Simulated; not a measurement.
# What other settings do to the phonons of SrLiH3 (Pm-3m)

Wanted: the effect of changed and faulty phonon settings on SrLiH3 (Pm-3m).

Calculated with an electronic-structure code; DFT PBEsol, scalar-relativistic, plane waves, PAW.

### Step 1. The starting structure

The structure is cubic, space group Pm-3m (No. 221). The conventional cell has a = 4.592 Å, b = 4.592 Å, c = 4.592 Å, α = 90.00°, β = 90.00°, γ = 90.00°. Nearest to Li lie 12 H at 3.25 Å. Sr has 6 H at 2.30 Å nearest. H has 2 Sr at 2.30 Å nearest. Farther neighbours are not listed.

### Step 2. Modes at Γ

The cell comes from relaxations at this level that are not shown. The zone centre comes first: it holds the modes that light can see, as far as symmetry allows. The response to a homogeneous field gives the Born charges and the dielectric tensor, and its change with displacement the Raman tensors.

input.yaml reads:

```yaml
crystal:
  lattice:
    - [4.592489, 0.0, 0.0]
    - [0.0, 4.592489, 0.0]
    - [0.0, 0.0, 4.592489]
  atoms:
    - { symbol: Li, position: [0.0, 0.0, 0.0] }
    - { symbol: Sr, position: [0.5, 0.5, 0.5] }
    - { symbol: H, position: [0.0, 0.5, 0.5] }
    - { symbol: H, position: [0.5, 0.0, 0.5] }
    - { symbol: H, position: [0.5, 0.5, 0.0] }
kpoints:
  mp_grid: { grid: [6, 6, 6] }
hamiltonian:
  xc: pbesol
scf:
  occupations: { method: fixed }
output:
  eigenvalues: true
phonons:
  method: dfpt
  dielectric: true
  rigid_motions: translations
  raman: true
```

The run is started by

```console
> dft run input.yaml --threads 4 --pin off --max-ram 7168MiB --backend cpu --events-out ev --progress --plain --runs-dir out
```

Numbers of over 12 decimals in the logs are rounded to 6 here.

Log:

```text
Engine: dft, x86_64-unknown-linux-gnu
Pseudopotentials: kind: paw
Pseudopotential: Li, paw, valence charge 3, recommended cutoff 420 eV (normal), Li.paw
Pseudopotential: Sr, paw, valence charge 10, recommended cutoff 420 eV (normal), Sr.paw
Pseudopotential: H, paw, valence charge 1, recommended cutoff 420 eV (normal), H.paw
Functional definition: PBEsol
  exchange = pbesol_x
  correlation = pbesol_c
Crystal: 5 atoms, lattice volume = 96.860 Å³
Basis set: ecut = 420 eV, 1863 PW (Γ), exchange–correlation on 64×64×64 points (8 copies of the dense FFT grid, shifted against one another)
Bands: 13, of which v1, the nominal top of the filled ones, is band 8 counted from 1 (7 counted from 0)
Symmetry: 48 space group operations
k-points: 80 of 216 (irreducible under 2 space group operations, time reversal used)
Non-local potential: Li, projectors of the file, l = 0: 3, l = 1: 2, l = 2: 1
Non-local potential: Sr, projectors of the file, l = 0: 3, l = 1: 2, l = 2: 2
Non-local potential: H, projectors of the file, l = 0: 2, l = 1: 1
PAW form: soft (Blöchl's): semilocal exchange-correlation on the pseudo side does not see the compensation charge
PAW frozen core: Sr, regenerated for the run's functional, and the local potential with it (the file was generated under x = pbe(κ = 0.804, μ = 0.219515), c = pbe(β = 0.066725))
PAW one-centre angular grid: Li, 110 points (default); XC on 64 Gauss nodes
PAW one-centre angular grid: Sr, 110 points (default); XC on 64 Gauss nodes
PAW one-centre angular grid: H, 110 points (default); XC on 64 Gauss nodes
Initial density: superposition of atomic densities (neutral atoms: chi_scale 0, normalization atom), corrected by the library's trained network
Initial wavefunctions: pseudopotential atomic-orbital guess
Functional: x = pbesol(κ = 0.804, μ = 0.123457), c = pbesol(β = 0.046)
SCF iter   1: F=—  HF=-3742.325669 eV  |F-HF|=—  |Δ(HF+E_count)|=         —  Δρ=6.22e-3  dr2=3.63e-2  ethr=1.77e-3  ⟨swp⟩=5.4  Hψ=6034  notcnv=0  defer=143
preconditioner: auto → Resta (q_TF=auto, 2.021 Å⁻¹)  ε∞=3.6  [insulator: Δε(μ)=1.554 eV  Ē_g=5.751 eV  n_scr=18 (ndim 8)  ℏωp=9.2 eV  f_vac=0.000  ε∞_Penn≈3.6]
SCF iter   2: F=—  HF=-3742.317499 eV  |F-HF|=—  |Δ(HF+E_count)|=   8.17e-3  Δρ=2.45e-3  dr2=6.57e-3  ethr=2.27e-4  ⟨swp⟩=1.5  Hψ=1741  notcnv=0  defer=176
SCF iter   3: F=—  HF=-3742.316036 eV  |F-HF|=—  |Δ(HF+E_count)|=   1.46e-3  Δρ=2.48e-4  dr2=1.19e-4  ethr=4.11e-5  ⟨swp⟩=2.0  Hψ=1376  notcnv=0  defer=216
SCF iter   4: F=—  HF=-3742.316088 eV  |F-HF|=—  |Δ(HF+E_count)|=   5.19e-5  Δρ=6.59e-5  dr2=3.19e-6  ethr=7.41e-7  ⟨swp⟩=2.9  Hψ=1602  notcnv=0  defer=216
SCF iter   5: F=—  HF=-3742.316090 eV  |F-HF|=—  |Δ(HF+E_count)|=   1.85e-6  Δρ=1.39e-5  dr2=1.77e-7  ethr=1.99e-8  ⟨swp⟩=2.3  Hψ=1449  notcnv=0  defer=143
SCF iter   6: F=—  HF=-3742.316090 eV  |F-HF|=—  |Δ(HF+E_count)|=   2.67e-8  Δρ=2.70e-6  dr2=1.05e-8  ethr=1.11e-9  ⟨swp⟩=2.7  Hψ=1582  notcnv=0  defer=132
SCF iter   7: F=—  HF=-3742.316090 eV  |F-HF|=—  |Δ(HF+E_count)|=   2.69e-9  Δρ=6.18e-7  dr2=4.28e-10  ethr=6.59e-11  ⟨swp⟩=2.2  Hψ=1591  notcnv=0  defer=132
SCF iter   8: F=-3742.316090 eV  HF=-3742.316090 eV  |F-HF|=2.27e-12  |Δ(HF+E_count)|=  2.56e-10  Δρ=1.24e-7  dr2=1.19e-11  ethr=1.00e-12  ⟨swp⟩=13.8  Hψ=8184  notcnv=0
SCF 1 converged in 8 iterations: F = -3742.316090 eV  dr2 = 1.19e-11
  greatest PAW one-centre occupation: 0.999 electrons in one spin orbital (limit 2), on the Li atom at site 0 (counted from 0), in its partial waves of l = 0
DFPT response loops at Γ: preconditioner auto → none (the input reference at scf.mixing.eps_inf says where Resta's filter doesn't serve); β = 0.50; Broyden in place of MSR1
── the response to a field inside a basis, on 8×8×8 k-points: an SCF that follows is theirs, and a resumed run solves both again ──
Bands: 9, of which v1, the nominal top of the filled ones, is band 8 counted from 1 (7 counted from 0)
k-points: 20
Initial density: handed on by an earlier stage of this run
Initial wavefunctions: pseudopotential atomic-orbital guess (no wavefunctions were taken with the density)
Eigensolver: Dense (20 Hₖ)
SCF iter   1: F=—  HF=-3742.315445 eV  |F-HF|=—  |Δ(HF+E_count)|=         —  Δρ=1.65e-4  dr2=5.39e-6  ethr=1.00e-1
preconditioner: auto → Resta (q_TF=auto, 2.021 Å⁻¹)  ε∞=6.7  [insulator: Δε(μ)=1.816 eV  Ē_g=3.862 eV  n_scr=18 (ndim 8)  ℏωp=9.2 eV  f_vac=0.000  ε∞_Penn≈6.7]
SCF iter   2: F=—  HF=-3742.315449 eV  |F-HF|=—  |Δ(HF+E_count)|=   3.80e-6  Δρ=8.53e-5  dr2=1.46e-6  ethr=3.37e-8
SCF iter   3: F=—  HF=-3742.315451 eV  |F-HF|=—  |Δ(HF+E_count)|=   1.71e-6  Δρ=6.26e-6  dr2=4.45e-8  ethr=9.10e-9
SCF iter   4: F=—  HF=-3742.315451 eV  |F-HF|=—  |Δ(HF+E_count)|=   1.08e-8  Δρ=1.05e-6  dr2=2.92e-9  ethr=2.78e-10
SCF iter   5: F=—  HF=-3742.315451 eV  |F-HF|=—  |Δ(HF+E_count)|=  1.12e-10  Δρ=2.57e-7  dr2=1.33e-10  ethr=1.82e-11
SCF iter   6: F=-3742.315451 eV  HF=-3742.315451 eV  |F-HF|=3.18e-12  |Δ(HF+E_count)|=  9.55e-12  Δρ=5.94e-8  dr2=3.41e-12  ethr=1.00e-12
SCF 1 converged in 6 iterations: F = -3742.315451 eV  dr2 = 3.41e-12
DFPT response loops at Γ: mixed as the last ones told, above
DFPT response loops at Γ: mixed as the last ones told, above
SCF converged after 8 iterations
Free energy (F): -3742.316090 eV
Harris-Foulkes:  -3742.316090 eV  (|F-HF|=2.27e-12)
Internal energy: -3742.316090 eV  (E = F + TS)
E sigma→0 (E₀):  -3742.316090 eV
Fermi energy:    0.728934 eV
--- Per-component energies (eV) ---
  E_band       = -243.608416
  E_kinetic    = 305.123300
  E_local      = -1029.271188  (includes V_loc(G=0)·N_el)
  E_nonlocal   = 174.396515
  E_hartree    = 284.475551
  E_xc         = -207.231189
  E_vxc        = -207.706132  (∫ρ·V_xc dr)
  E_paw        = -2665.373115  (= ΣΔE_a)
  E_vpaw       = -55.098696  (= ΣTr[D̂ρ^β])
  E_aug_tail   = -0.003344  (compensation charges beyond the density's cutoff)
  E_ewald      = -604.566967
  E_core_change = 0.134347  (= ΣΔE_core)
  E_smearing   = -0.000000  (= −TS)
  E_closure    = 0.000000  (closes the sum)
  Σ components = -3742.316090   (vs F -3742.316090, Δ=0.00e0)
--- Band table (eV; the first three rows and the last of 80) ---
  k-point 0: bands = [... 4 lower, -14.1344, -2.5208, -0.2760, -0.2760, 5.8719, 5.8719, 5.8719, 6.0188, ... 1 higher]
  k-point 1: bands = [... 4 lower, -14.1330, -2.3349, -0.2409, -0.2081, 4.9764, 5.6973, 5.6973, 6.7627, ... 1 higher]
  k-point 2: bands = [... 4 lower, -14.1302, -1.9098, -0.1685, -0.1486, 4.5404, 5.3997, 5.3997, 6.9868, ... 1 higher]
  k-point 79: bands = [... 4 lower, -14.2440, 0.7289, 0.7289, 0.7289, 2.9947, 2.9947, 2.9947, 5.1763, ... 1 higher]
--- Phonons (Γ-DFPT): 4 representative perturbations + reference, on 80 of 216 k-points (Σ response iterations 12) ---
  k mesh reduced under 2 symmetry operations, with k and −k counted as one. Each operation leaves every solved perturbation unchanged. A smaller set is not considered because the run solves the response to a homogeneous field
  ASR residual: 7.817e-5 → 0.000e0 eV/Å²; symmetrization residual: 3.658e-7 eV/Å²
  ASR residual per site (eV/Å²): 4.69e-6 7.82e-5 2.67e-5 2.67e-5 2.67e-5
  Γ frequencies (cm⁻¹): -421.08 -421.08 -421.08 -418.92 -418.92 -418.92 0.00 0.00 0.00 241.57 241.57 241.57 1287.02 1287.02 1287.02
  ε∞ (high-frequency dielectric tensor):
        3.840646     0.000000     0.000000
        0.000000     3.840646     0.000000
        0.000000     0.000000     3.840646
  softest optical mode at Γ: -421.08 cm⁻¹; the repairs (sum rule, projections) moved no ω² at Γ by more than (2.95 cm⁻¹)²
  Born effective charges Z* (e; rows j = field, columns β = displacement):
    site 0:
         1.42477   -0.00000   -0.00000
        -0.00000    1.42477    0.00000
         0.00000    0.00000    1.42477
    site 1:
         1.59544    0.00000    0.00000
         0.00000    1.59544    0.00000
        -0.00000    0.00000    1.59544
    site 2:
        -0.98612   -0.00000   -0.00000
        -0.00000   -1.01704    0.00000
         0.00000    0.00000   -1.01704
    site 3:
        -1.01704   -0.00000   -0.00000
        -0.00000   -0.98612    0.00000
         0.00000    0.00000   -1.01704
    site 4:
        -1.01704   -0.00000   -0.00000
        -0.00000   -1.01704    0.00000
         0.00000    0.00000   -0.98612
  Z* charge neutrality: 5.356e-4 e pre-enforcement
  solved inside a basis spanned on kpoints, on 8×8×8 k-points transformed towards the longest dipole: ε∞ is read to err by 9.3e-3, Z* by 1.1e-2 e (field_mesh: kpoints solves on kpoints); Z* is corrected for what the basis lacks
  Raman tensors (in the event stream and the table raman_tensors.tsv): an entry may err by 5.8e-3 Å², one of the second-order susceptibility by 2.4e-19 pm/V (basis, points and sum rule); their sum over the sites missed zero by 7.680e-20 Å² ahead of its enforcement
  optical modes at Γ without the LO–TO term, one row a degenerate level:
      ω (cm⁻¹)  modes    IR ((D/Å)²/amu)  static Raman (Å⁴/amu)  depolarisation
       -421.08      3             0.0000                 0.0000               —
       -418.92      3           156.7198                 0.0000               —
        241.57      3            12.2219                 0.0000               —
       1287.02      3            62.1310                 0.0000               —
  optical modes at Γ + LO–TO along q̂ = [1.0000, 0.0000, 0.0000]:
      ω (cm⁻¹)  modes    IR ((D/Å)²/amu)  static Raman (Å⁴/amu)  depolarisation
       -421.08      3             0.0000                 0.0000               —
       -418.92      2           104.4799                 0.0000               —
        114.41      1             8.7806                 0.0000               —
        241.57      2             8.1479                 0.0000               —
        411.29      1            38.9518                 0.0000               —
       1287.02      2            41.4207                 0.0000               —
       1341.14      1            29.2918                 0.0000               —
  optical modes at Γ + LO–TO along q̂ = [0.0000, 1.0000, 0.0000]:
      ω (cm⁻¹)  modes    IR ((D/Å)²/amu)  static Raman (Å⁴/amu)  depolarisation
       -421.08      3             0.0000                 0.0000               —
       -418.92      2           104.4799                 0.0000               —
        114.41      1             8.7806                 0.0000               —
        241.57      2             8.1479                 0.0000               —
        411.29      1            38.9518                 0.0000               —
       1287.02      2            41.4207                 0.0000               —
       1341.14      1            29.2918                 0.0000               —
  optical modes at Γ + LO–TO along q̂ = [0.0000, 0.0000, 1.0000]:
      ω (cm⁻¹)  modes    IR ((D/Å)²/amu)  static Raman (Å⁴/amu)  depolarisation
       -421.08      3             0.0000                 0.0000               —
       -418.92      2           104.4799                 0.0000               —
        114.41      1             8.7806                 0.0000               —
        241.57      2             8.1479                 0.0000               —
        411.29      1            38.9518                 0.0000               —
       1287.02      2            41.4207                 0.0000               —
       1341.14      1            29.2918                 0.0000               —
```

It took 37 s on 4 threads of AMD EPYC 9R45, shared host; peak memory 0.9 GiB; 74 s of CPU time.

This step gave:

* gap on the k-mesh: 1.664 eV
* volume per atom: 19.37 Å³
* sum-rule residual before enforcement: 7.82e-5 eV/Å²
* miss of the charge sum rule: 5.36e-4 e
* estimated error of the dielectric tensor: 0.009341
* estimated error of the Born charges: 0.01071 e
* point group: m-3m
* highest optical mode at the zone centre (no LO-TO term): 1287 cm⁻¹
* lowest optical zone-centre mode: -421.1 cm⁻¹
* mean high-frequency dielectric constant: 3.841
* largest Born charge (third of the trace): 1.595 e
* top of the zone-centre spectrum with the field: 1341 cm⁻¹

Without the LO-TO term. Patterns of degenerate modes are one choice out of their space. Modes at Γ, with each element's share of the kinetic energy (negative means imaginary):

```
mode  frequency (cm⁻¹)  symmetry  Li %  Sr %  H %
   1            -421.1       T2u     0     0  100
   2            -421.1       T2u     0     0  100
   3            -421.1       T2u     0     0  100
   4            -418.9       T1u    32     0   67
   5            -418.9       T1u    32     0   67
   6            -418.9       T1u    32     0   67
   7               0.0  acoustic     7    90    3
   8               0.0  acoustic     7    90    3
   9               0.0  acoustic     7    90    3
  10             241.6       T1u    60     9   30
  11             241.6       T1u    60     9   30
  12             241.6       T1u    60     9   30
  13            1287.0       T1u     0     1   99
  14            1287.0       T1u     0     1   99
  15            1287.0       T1u     0     1   99
```

Displacements in mode 1 (-421.1 cm⁻¹), the largest set to 1:
```
Li1  0.00  0.00  0.00
Sr2  0.00  0.00  0.00
H3   0.00 -0.08 -0.23
H4   1.00  0.00  0.23
H5  -1.00  0.08  0.00
```

Displacements in mode 5 (-418.9 cm⁻¹), the largest set to 1:
```
Li1  0.02  0.17 -0.37
Sr2  0.00  0.00  0.01
H3   0.00 -0.46  1.00
H4  -0.05 -0.02  1.00
H5  -0.05 -0.46  0.05
```

Before it was imposed, the acoustic sum rule was missed by 7.8e-5 eV/Å² and the charge sum rule by 5.4e-4 e. Small misses are needed for a sound result but don't prove that mesh and cutoff are converged. The lowest optical mode is imaginary, 421.1i cm⁻¹, so the energy falls along it.

### Step 3. The dispersion

Stability and thermal properties need the whole zone. Linear response on a 2×2×2 q mesh gives force constants as far as a supercell of that size would, and the tensors from the zone-centre run are typed in so that the long-range dipole term is interpolated apart.

input.yaml, the sections that differ from step 2:

```yaml
phonons:
  method: dfpt
  qmesh: [2, 2, 2]
  temperatures: { t_max: 1000, t_step: 50 }
  qpath:
    path:
      - [[0.0, 0.0, 0.0], [0.0, 0.5, 0.0], [0.5, 0.5, 0.0], [0.0, 0.0, 0.0], [0.5, 0.5, 0.5], [0.0, 0.5, 0.0]]
      - [[0.5, 0.5, 0.5], [0.5, 0.5, 0.0]]
    npoints: 10
  non_analytic_term:
    high_frequency_dielectric_tensor: [[3.8406, 0.0, 0.0], [0.0, 3.8406, 0.0], [0.0, 0.0, 3.8406]]
    born_effective_charges:
      - { species: Li, tensor: [[1.4248, 0.0, 0.0], [0.0, 1.4248, 0.0], [0.0, 0.0, 1.4248]] }
      - { species: Sr, tensor: [[1.5954, 0.0, 0.0], [0.0, 1.5954, 0.0], [0.0, 0.0, 1.5954]] }
      - { species: H, tensor: [[-0.9861, 0.0, 0.0], [0.0, -1.017, 0.0], [0.0, 0.0, -1.017]] }
      - { species: H, tensor: [[-1.017, 0.0, 0.0], [0.0, -0.9861, 0.0], [0.0, 0.0, -1.017]] }
      - { species: H, tensor: [[-1.017, 0.0, 0.0], [0.0, -1.017, 0.0], [0.0, 0.0, -0.9861]] }
    source: "zone-centre run at this cell"
# crystal, kpoints, hamiltonian, scf, output: as in step 2
```

Log:

```text
[...]
Crystal: 5 atoms, lattice volume = 96.860 Å³
Basis set: ecut = 420 eV, 1863 PW (Γ), exchange–correlation on 64×64×64 points (8 copies of the dense FFT grid, shifted against one another)
Bands: 13, of which v1, the nominal top of the filled ones, is band 8 counted from 1 (7 counted from 0)
Symmetry: 48 space group operations
k-points: 20 of 216
[...]
SCF iter   1: F=—  HF=-3742.325666 eV  |F-HF|=—  |Δ(HF+E_count)|=         —  Δρ=6.22e-3  dr2=3.63e-2  ethr=1.77e-3  ⟨swp⟩=5.3  Hψ=1500  notcnv=0  defer=35
[...]
SCF iter   9: F=-3742.316090 eV  HF=-3742.316090 eV  |F-HF|=2.27e-12  |Δ(HF+E_count)|=  4.09e-12  Δρ=1.48e-8  dr2=2.30e-13  ethr=1.00e-12  ⟨swp⟩=12.8  Hψ=1859  notcnv=0
SCF 1 converged in 9 iterations: F = -3742.316090 eV  dr2 = 2.30e-13
[...]
NSCF: frozen V_eff on 20 k-points
[...]
DFPT response loops at q = (0, 0, 0) (fractional): preconditioner auto → none (the input reference at scf.mixing.eps_inf says where Resta's filter doesn't serve); β = 0.50; Broyden in place of MSR1
[...]
SCF converged after 9 iterations
Free energy (F): -3742.316090 eV
[...]
Internal energy: -3742.316090 eV  (E = F + TS)
E sigma→0 (E₀):  -3742.316090 eV
Fermi energy:    0.728934 eV
[...]
--- Band table (eV; the first three rows and the last of 20) ---
  k-point 0: bands = [... 4 lower, -14.1345, -2.5208, -0.2760, -0.2760, 5.8719, 5.8719, 5.8719, 6.0188, ... 1 higher]
  k-point 1: bands = [... 4 lower, -14.1330, -2.3349, -0.2409, -0.2081, 4.9764, 5.6973, 5.6973, 6.7627, ... 1 higher]
  k-point 2: bands = [... 4 lower, -14.1302, -1.9098, -0.1685, -0.1486, 4.5404, 5.3997, 5.3997, 6.9868, ... 1 higher]
  k-point 19: bands = [... 4 lower, -14.2440, 0.7289, 0.7289, 0.7289, 2.9947, 2.9947, 2.9947, 5.1763, ... 1 higher]
--- Phonons (Γ-DFPT): 4 representative perturbations + reference (Σ response iterations 12) ---
  ASR residual: 3.960e-5 → 0.000e0 eV/Å²; symmetrization residual: 2.055e-7 eV/Å²
  ASR residual per site (eV/Å²): 9.90e-6 3.96e-5 3.34e-6 3.34e-6 3.34e-6
[...]
--- Phonons (arbitrary-q DFPT): 4 irreducible q on the 2×2×2 mesh ---
  q = [0.0000, 0.0000, 0.0000] (star 1, of the zone-centre solve; hermiticity 6.05e-8, symmetrization 5.50e-13): -421.08 -421.08 -421.08 -418.92 -418.92 -418.92 -0.00 -0.00 -0.00 241.57 241.57 241.57 1287.02 1287.02 1287.02
  q = [0.0000, 0.0000, -0.5000] (star 3, 9 solved perturbations in 504 linear systems a pass and spin channel, the states on 64 of 216 k-point pairs; hermiticity 1.19e-7, symmetrization 6.06e-8): -396.89 -396.89 -346.91 -346.91 -294.89 71.29 71.29 115.63 161.88 174.47 174.47 452.51 1286.28 1286.28 1362.50
[...]
sum rule: each row above includes the acoustic sum rule's correction from the zone centre's row sums; it moved no ω² by more than (0.95 cm⁻¹)²
  mesh force constants: q→R imaginary residual 6.74e-18; ASR residual 3.960e-5 → 0.000e0 eV/Å²; symmetrization residual 1.155e-14 eV/Å²
  interpolated dispersion: 63 rows × 15 modes
  density of states and harmonic sums: on the 14×14×14 q-mesh, interpolated from the force constants of a 2×2×2 supercell (with the dipole–dipole term of supplied tensors)
  largest difference from the sums on the solved wave vectors: F 7.02e-2 eV, S 1.08e-4 and C_V 3.63e-5 eV/K
  zero-point energy: 0.336933 eV/cell   skipped modes (ω ≤ 0): 669, of them read as no rigid motion or as one in doubt: 666 (5.569e0 modes/cell left out, lowest -559.58 cm⁻¹)   left out of the sums: 3.71e-1 of the cell's modes: C_V's classical limit lies that fraction below 3 k_B per atom; for a crystal, a wire or a layer, F and S can be off by more, and a phonons.interpolated_qmesh denser along its periods is the remedy for the sampling
```

Wall time 48 s (4 threads); peak memory 0.61 GiB.

Numbers from this step:

```yaml
sum_rule_residual_before_enforcement: 3.96e-5 eV/Å²
lowest_frequency_on_the_path: -559.6 cm⁻¹
highest_frequency_on_the_path_or_at_a_solved_wavevector: 1388 cm⁻¹
lowest_mode_on_the_q_mesh_acoustic_modes_at_gamma_apart: -559.6 cm⁻¹
```

Frequencies (cm⁻¹) solved at each irreducible wavevector; negative means imaginary. Frequencies by wavevector, by row:

```
q in reciprocal lattice units  star  mode 1  mode 2  mode 3  mode 4  mode 13  mode 14  mode 15
                        0 0 0     1  -421.1  -421.1  -421.1  -418.9     1287     1287     1287
                     0 0 -0.5     3  -396.9  -396.9  -346.9  -346.9     1286     1286     1362
                  0 -0.5 -0.5     3  -553.3  -361.6  -361.6  -282.1     1286     1306     1376
               -0.5 -0.5 -0.5     1  -559.6  -559.6  -559.6  -280.4     1305     1305     1388
```

Symmetry leaves 4 wavevectors to solve. The lowest mode among them, the acoustic zeros apart, lies at q = (-0.5, -0.5, -0.5) and is imaginary, 559.6i cm⁻¹, so the energy falls along it.

(Continued in part 2 of 3.)

[Logs are printed without paths, hosts, clocks, repeated set-up lines and the standing remarks that a program may print on its own settings, such as how far it seeks lower states.]

[Hosts, paths, dates, database ids (printed as entryN), source tags and the programs' standing remarks are cut or masked in the printed files.]
